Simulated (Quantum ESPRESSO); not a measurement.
# Angle-resolved view of the (100) face of fcc Ca (6-atom slab), part 2 of 6

Wanted: the bands by layer, the work function or ionisation potential, and valence spectra of the (100) face of fcc Ca (6-atom slab).

Quantum ESPRESSO 7.5; DFT, PBEsol, plane waves, ultrasoft GBRV pseudopotentials, scalar-relativistic.

So far. Step 2 (The crystal that the slab is cut from): The run ends at a pressure of -1.19 GPa.

### Step 3. Relaxation

System of this step: Ca. The cell holds 6 atoms: 6 Ca. Its edges and angles: a = 3.952 Å, b = 5.588 Å, c = 29.971 Å, α = 90.0°, β = 90.0°, γ = 135.0°. It derives from Ca. How the cell was made: stoichiometric; both faces alike. Regions: L1, 1 atom (1 Ca); L2, 1 atom (1 Ca); L3, 1 atom (1 Ca); rest, 3 atoms (3 Ca). Vacuum lies along c.

Levels and vacuum steps follow bond lengths, so the atoms are relaxed first. 2 atoms are held to stand for the bulk.

relax.in

```
&control
  calculation = 'relax'
  prefix = 'pes'
  outdir = './tmp'
  pseudo_dir = './pp'
  tprnfor = .true.
  nstep = 45
  forc_conv_thr = 0.00117
/
&system
  ibrav = 0
  nat = 6
  ntyp = 1
  ecutwfc = 40.0
  ecutrho = 200.0
  occupations = 'smearing'
  nbnd = 38
  smearing = 'fd'
  degauss = 0.00367
/
&electrons
  conv_thr = 3.6e-08
  mixing_beta = 0.3
  electron_maxstep = 120
  mixing_mode = 'local-TF'
/
&ions
/
ATOMIC_SPECIES
Ca 40.0780 ca_pbesol_v1.uspp.F.UPF
CELL_PARAMETERS angstrom
 3.951595536 0.000000000 0.000000000
 -3.951595536 3.951595536 0.000000000
 0.000000000 0.000000000 29.971000000
ATOMIC_POSITIONS crystal
Ca 1.000000000 1.000000000 0.733075306
Ca 1.000000000 0.500000000 0.639845184
Ca 1.000000000 1.000000000 0.546615061 0 0 0
Ca 1.000000000 0.500000000 0.453384939 0 0 0
Ca 1.000000000 1.000000000 0.360154816
Ca 1.000000000 0.500000000 0.266924694
K_POINTS automatic
10 10 1 0 0 0
```

Run with:

```sh
$ OMP_NUM_THREADS=1 mpirun -n 4 pw.x -nk 4 -in relax.in > relax.out
```

The log of the run:

```text
[banner, memory and clock lines left out]
Program PWSCF v.7.5 starts

          URL

     Message from routine setup:
     using ibrav=0 with symmetry is DISCOURAGED, use correct ibrav instead

     G-vector sticks info

     bravais-lattice index     =            0
     lattice parameter (alat)  =       7.4674  a.u.
     unit-cell volume          =    3158.2231 (a.u.)^3
     number of atoms/cell      =            6
     number of atomic types    =            1
     number of electrons       =        60.00
     number of Kohn-Sham states=           38
     kinetic-energy cutoff     =      40.0000  Ry
     charge density cutoff     =     200.0000  Ry
     scf convergence threshold =      3.6E-08
     mixing beta               =       0.3000
     number of iterations used =            8  local-TF  mixing
     energy convergence thresh.=      1.0E-04
     force convergence thresh. =      1.2E-03
     Exchange-correlation= SLA  PW   PSX  PSC
                           (   1   4  10   8   0   0   0)
     nstep                     =           45

     celldm(1)=   7.467433  celldm(2)=   0.000000  celldm(3)=   0.000000
     celldm(4)=   0.000000  celldm(5)=   0.000000  celldm(6)=   0.000000

     crystal axes: (cart. coord. in units of alat)
               a(1) = (   1.000000   0.000000   0.000000 )
               a(2) = (  -1.000000   1.000000   0.000000 )
               a(3) = (   0.000000   0.000000   7.584531 )

     reciprocal axes: (cart. coord. in units 2 pi/alat)
               b(1) = (  1.000000  1.000000 -0.000000 )
               b(2) = (  0.000000  1.000000  0.000000 )
               b(3) = (  0.000000 -0.000000  0.131847 )

     PseudoPot. # 1 for Ca read from file:
     ./pp/ca_pbesol_v1.uspp.F.UPF
     Pseudo is Ultrasoft + core correction, Zval = 10.0
     Generated by new atomic code, or converted to UPF format
     Using radial grid of  845 points,  6 beta functions with:
                l(1) =   0
                l(2) =   0
                l(3) =   1
                l(4) =   1
                l(5) =   2
                l(6) =   2
     Q(r) pseudized with  8 coefficients,  rinner =    1.500   1.500   1.500
                                                       1.500   1.500

     atomic species   valence    mass     pseudopotential
     Ca               10.00    40.07800     Ca( 1.00)

     16 Sym. Ops., with inversion, found ( 8 have fractional translation)

   Cartesian axes

     site n.     atom                  positions (alat units)
         1        Ca     tau(   1) = (   0.0000000   1.0000000   5.5600326  )
         2        Ca     tau(   2) = (   0.5000000   0.5000000   4.8529258  )
         3        Ca     tau(   3) = (   0.0000000   1.0000000   4.1458190  )
         4        Ca     tau(   4) = (   0.5000000   0.5000000   3.4387123  )
         5        Ca     tau(   5) = (   0.0000000   1.0000000   2.7316055  )
         6        Ca     tau(   6) = (   0.5000000   0.5000000   2.0244987  )

     number of k points=    21  Fermi-Dirac smearing, width (Ry)=  0.0037
                       cart. coord. in units 2pi/alat
        k(    1) = (   0.0000000   0.0000000   0.0000000), wk =   0.0200000
        k(    2) = (   0.0000000   0.1000000   0.0000000), wk =   0.0800000
        k(    3) = (   0.0000000   0.2000000   0.0000000), wk =   0.0800000
        k(    4) = (   0.0000000   0.3000000   0.0000000), wk =   0.0800000
        k(    5) = (   0.0000000   0.4000000   0.0000000), wk =   0.0800000
        k(    6) = (   0.0000000  -0.5000000   0.0000000), wk =   0.0400000
        k(    7) = (   0.1000000   0.1000000   0.0000000), wk =   0.0800000
        k(    8) = (   0.1000000   0.2000000   0.0000000), wk =   0.1600000
        k(    9) = (   0.1000000   0.3000000   0.0000000), wk =   0.1600000
        k(   10) = (   0.1000000   0.4000000   0.0000000), wk =   0.1600000
        k(   11) = (   0.1000000   0.5000000   0.0000000), wk =   0.0800000
        k(   12) = (   0.2000000   0.2000000   0.0000000), wk =   0.0800000
        k(   13) = (   0.2000000   0.3000000   0.0000000), wk =   0.1600000
        k(   14) = (   0.2000000   0.4000000   0.0000000), wk =   0.1600000
        k(   15) = (   0.2000000   0.5000000   0.0000000), wk =   0.0800000
        k(   16) = (   0.3000000   0.3000000   0.0000000), wk =   0.0800000
        k(   17) = (   0.3000000   0.4000000   0.0000000), wk =   0.1600000
        k(   18) = (   0.3000000   0.5000000   0.0000000), wk =   0.0800000
        k(   19) = (   0.4000000   0.4000000   0.0000000), wk =   0.0800000
        k(   20) = (   0.4000000   0.5000000   0.0000000), wk =   0.0800000
        k(   21) = (  -0.5000000  -0.5000000   0.0000000), wk =   0.0200000

     Dense  grid:   150803 G-vectors     FFT dimensions: (  36,  48, 256)

     Smooth grid:   107809 G-vectors     FFT dimensions: (  32,  48, 240)

     Initial potential from superposition of free atoms

     starting charge      59.9689, renormalised to      60.0000

     negative rho (up, down):  2.025E-05 0.000E+00
     Starting wfcs are   60 randomized atomic wfcs

     per-process dynamical memory:   149.0 Mb

     Self-consistent Calculation

     iteration #  1     ecut=    40.00 Ry     beta= 0.30
     Davidson diagonalization with overlap
     ethr =  1.00E-02,  avg # of iterations =  3.4

     total energy              =    -448.99475670 Ry
     estimated scf accuracy    <       0.84759214 Ry

     iteration #  2     ecut=    40.00 Ry     beta= 0.30
     Davidson diagonalization with overlap
     ethr =  1.41E-03,  avg # of iterations =  2.6

     total energy              =    -448.95580885 Ry
     estimated scf accuracy    <       0.62897635 Ry

     iteration #  3     ecut=    40.00 Ry     beta= 0.30
     Davidson diagonalization with overlap
     ethr =  1.05E-03,  avg # of iterations =  3.3

     total energy              =    -448.98770754 Ry
     estimated scf accuracy    <       0.03630541 Ry

     iteration #  4     ecut=    40.00 Ry     beta= 0.30
     Davidson diagonalization with overlap
     ethr =  6.05E-05,  avg # of iterations =  8.5

     total energy              =    -448.99241912 Ry
     estimated scf accuracy    <       0.01963424 Ry

     iteration #  5     ecut=    40.00 Ry     beta= 0.30
     Davidson diagonalization with overlap
     ethr =  3.27E-05,  avg # of iterations =  1.2

     total energy              =    -448.98880894 Ry
     estimated scf accuracy    <       0.04338932 Ry

     iteration #  6     ecut=    40.00 Ry     beta= 0.30
     Davidson diagonalization with overlap
     ethr =  3.27E-05,  avg # of iterations =  1.8

[...]
Self-consistent Calculation

[...]
End of self-consistent calculation

[...]
-21.9934 -21.9934 -2
[... cut ...]
0957   1.5841   1.8615   1.8674
[...]
k =-0.5000-0.5000 0.0000 ( 13404 PWs)   bands (ev):

[...]
the Fermi energy is     1.4943 ev

!    total energy              =    -448.99177381 Ry
[...]
smearing contrib. (-TS)   =      -0.00561462 Ry
     internal energy E=F+TS    =    -448.98615919 Ry

     The total energy is F=E-TS. E is the sum of the following terms:
     one-electron contribution =   -1814.55183764 Ry
     hartree contribution      =     901.01002333 Ry
     xc contribution           =     -69.68025826 Ry
     ewald contribution        =     534.23591338 Ry

     convergence has been achieved in   9 iterations

[...]
Forces acting on atoms (cartesian axes, Ry/au):

[...]
atom    5 type  1   force =     0.00000000    0.00000000    0.00462604
     atom    6 type  1   force =     0.00000000    0.00000000    0.00071066

     Total force =     0.006619     Total SCF correction =     0.000017
     Energy error            =      1.1E-04 Ry
     Gradient error          =      4.6E-03 Ry/Bohr

     number of scf cycles    =  12
     number of bfgs steps    =  11

     energy             old  =    -448.9916617993 Ry
     energy             new  =    -448.9917738101 Ry

     CASE: energy            _new < energy            _old

     new trust radius        =       0.0236732895 bohr
     new conv_thr            =       0.0000000004 Ry

ATOMIC_POSITIONS (crystal)
Ca               1.0000000000        1.0000000000        0.7277695638
Ca               1.0000000000        0.5000000000        0.6405166431
Ca               1.0000000000        1.0000000000        0.5466150610    0   0   0
Ca               1.0000000000        0.5000000000        0.4533849390    0   0   0
Ca               1.0000000000        1.0000000000        0.3594833569
Ca               1.0000000000        0.5000000000        0.2722304362

     XML data file
     NEW-OLD atomic charge density approx. for the potential

[...]
per-process dynamical memory:   166.3 Mb

     Self-consistent Calculation

[...]
total energy              =    -448.99195653 Ry
[...]
iteration #  4     ecut=    40.00 Ry     beta= 0.30
     Davidson diagonalization with overlap
     ethr =  3.98E-09,  avg # of iterations =  5.1

[...]
total energy              =    -448.99195713 Ry
     estimated scf accuracy    <       0.00000076 Ry

     iteration #  5     ecut=    40.00 Ry     beta= 0.30
     Davidson diagonalization with overlap
     ethr =  1.26E-09,  avg # of iterations =  1.6

     negative rho (up, down):  1.606E-05 0.000E+00

     total energy              =    -448.99195711 Ry
     estimated scf accuracy    <       0.00000029 Ry

     iteration #  6     ecut=    40.00 Ry     beta= 0.30
     Davidson diagonalization with overlap
     ethr =  4.77E-10,  avg # of iterations =  3.9

     negative rho (up, down):  1.716E-05 0.000E+00

     total energy              =    -448.99195713 Ry
     estimated scf accuracy    <       0.00000009 Ry

     iteration #  7     ecut=    40.00 Ry     beta= 0.30
     Davidson diagonalization with overlap
     ethr =  1.42E-10,  avg # of iterations =  1.9

     negative rho (up, down):  1.940E-05 0.000E+00

     total energy              =    -448.99195715 Ry
     estimated scf accuracy    <          9.7E-09 Ry

     iteration #  8     ecut=    40.00 Ry     beta= 0.30
     Davidson diagonalization with overlap
     ethr =  1.62E-11,  avg # of iterations =  5.0

     negative rho (up, down):  1.922E-05 0.000E+00

     total energy              =    -448.99195715 Ry
     estimated scf accuracy    <          3.8E-09 Ry

     iteration #  9     ecut=    40.00 Ry     beta= 0.30
     Davidson diagonalization with overlap
     ethr =  6.26E-12,  avg # of iterations =  2.0

     negative rho (up, down):  1.931E-05 0.000E+00

     total energy              =    -448.99195715 Ry
     estimated scf accuracy    <          5.8E-10 Ry

     iteration # 10     ecut=    40.00 Ry     beta= 0.30
     Davidson diagonalization with overlap
     ethr =  9.62E-13,  avg # of iterations =  3.9

     negative rho (up, down):  1.936E-05 0.000E+00

     total energy              =    -448.99195715 Ry
     estimated scf accuracy    <          1.2E-09 Ry

     iteration # 11     ecut=    40.00 Ry     beta= 0.30
     Davidson diagonalization with overlap
     ethr =  9.62E-13,  avg # of iterations =  2.3

     negative rho (up, down):  1.892E-05 0.000E+00

     End of self-consistent calculation

[...]
k = 0.0000-0.5000 0.0000 ( 13492 PWs)   bands (ev):

[...]
k = 0.2000 0.3000 0.0000 ( 13493 PWs)   bands (ev):

[...]
k = 0.2000 0.4000 0.0000 ( 13483 PWs)   bands (ev):

[...]
1.9924   1.9969   2.2704   2.3244   2.6550   2.8154

          k = 0.2000 0.5000 0.0000 ( 13446 PWs)   bands (ev):

[...]
1.9187   1.9187   2.2431   2.2431   2.7623   2.7623

          k = 0.3000 0.3000 0.0000 ( 13507 PWs)   bands (ev):

[...]
2.1176   2.1712   2.2722   2.2756   2.4248   2.4745

          k = 0.3000 0.4000 0.0000 ( 13467 PWs)   bands (ev):

[...]
2.0965   2.0973   2.2004   2.2732   2.4608   2.5040

          k = 0.3000 0.5000 0.0000 ( 13436 PWs)   bands (ev):

[...]
1.9974   1.9974   2.1878   2.1878   2.5995   2.5995

          k = 0.4000 0.4000 0.0000 ( 13402 PWs)   bands (ev):

[...]
2.0425   2.0434   2.1710   2.2020   2.2636   2.3182

          k = 0.4000 0.5000 0.0000 ( 13424 PWs)   bands (ev):

   -40.9337 -40.9337 -40.4515 -40.4515 -40.2992 -40.2992 -22.0271 -22.0271
   -21.9919 -21.9919 -21.9852 -21.9852 -21.5595 -21.5595 -21.5262 -21.5262
   -21.5018 -21.5018 -21.3917 -21.3917 -21.3857 -21.3857 -21.3638 -21.3638
     0.9900   0.9900   1.1986   1.1986   1.5084   1.5084   1.9380   1.9380
     2.0551   2.0551   2.0783   2.0783   2.3209   2.3209

          k =-0.5000-0.5000 0.0000 ( 13404 PWs)   bands (ev):

   -40.9334 -40.9334 -40.4511 -40.4511 -40.2988 -40.2988 -22.0263 -22.0263
   -21.9912 -21.9912 -21.9912 -21.9912 -21.5621 -21.5621 -21.5271 -21.5271
   -21.5026 -21.5026 -21.3917 -21.3917 -21.3912 -21.3912 -21.3637 -21.3637
     1.1315   1.1315   1.3413   1.3413   1.6234   1.6234   1.9880   1.9880
     1.9891   1.9891   2.1041   2.1041   2.2266   2.2266

     the Fermi energy is     1.4941 ev

!    total energy              =    -448.99195715 Ry
     estimated scf accuracy    <          9.7E-11 Ry
     smearing contrib. (-TS)   =      -0.00562592 Ry
     internal energy E=F+TS    =    -448.98633123 Ry

     The total energy is F=E-TS. E is the sum of the following terms:
     one-electron contribution =   -1821.28351687 Ry
     hartree contribution      =     904.38318098 Ry
     xc contribution           =     -69.68365787 Ry
     ewald contribution        =     537.59766254 Ry

     convergence has been achieved in  11 iterations

     negative rho (up, down):  1.892E-05 0.000E+00

     Forces acting on atoms (cartesian axes, Ry/au):

     atom    1 type  1   force =     0.00000000    0.00000000   -0.00057286
     atom    2 type  1   force =     0.00000000    0.00000000   -0.00452638
     atom    3 type  1   force =     0.00000000    0.00000000    0.00113679
     atom    4 type  1   force =     0.00000000    0.00000000   -0.00113679
     atom    5 type  1   force =     0.00000000    0.00000000    0.00452638
     atom    6 type  1   force =     0.00000000    0.00000000    0.00057286

     Total force =     0.006452     Total SCF correction =     0.000009
     Energy error            =      1.8E-04 Ry
     Gradient error
```

Wall time 29 min (4 MPI ranks of Arm Neoverse V1, shared host).

The steps of the relaxation:

```csv
step,energy less that of the first step (eV),largest force (eV/Å)
1,0.0000,0.1883
2,-0.0017,0.1823
3,-0.0035,0.1782
4,-0.0060,0.1705
5,-0.0095,0.1586
6,-0.0142,0.1411
7,-0.0198,0.1150
8,-0.0252,0.0735
9,-0.0275,0.1138
10,-0.0281,0.1167
11,-0.0289,0.1188
12,-0.0305,0.1189
13,-0.0329,0.1164
14,-0.0368,0.1098
15,-0.0421,0.0968
16,-0.0488,0.0736
17,-0.0550,0.0839
18,-0.0563,0.1253
```

The atoms that moved most (Å):

```csv
atom,dx,dy,dz,length
Ca1,0.000,0.000,-0.358,0.358
Ca6,0.000,0.000,0.358,0.358
Ca5,0.000,0.000,0.151,0.151
Ca2,0.000,0.000,-0.151,0.151
```

This step gave:

```
free energy  : -6108.8702 eV
Fermi energy : 1.488 eV
```

The relaxation ends 9.4 meV an atom lower, with a reported largest force of 0.13 eV/Å.

(Continued in part 3 of 6.)

[Logs are printed without paths, hosts, clocks, repeated set-up lines and the standing remarks that a program may print on its own settings, such as how far it seeks lower states.]

[Hosts, paths, dates, database ids (printed as entryN), source tags and the programs' standing remarks are cut or masked in the printed files.]

[Maps of the electrostatic potential energy from the unnamed code leave out the sawtooth potential of an applied field or a dipole correction, so their vacuum need not be flat; work functions include it.]
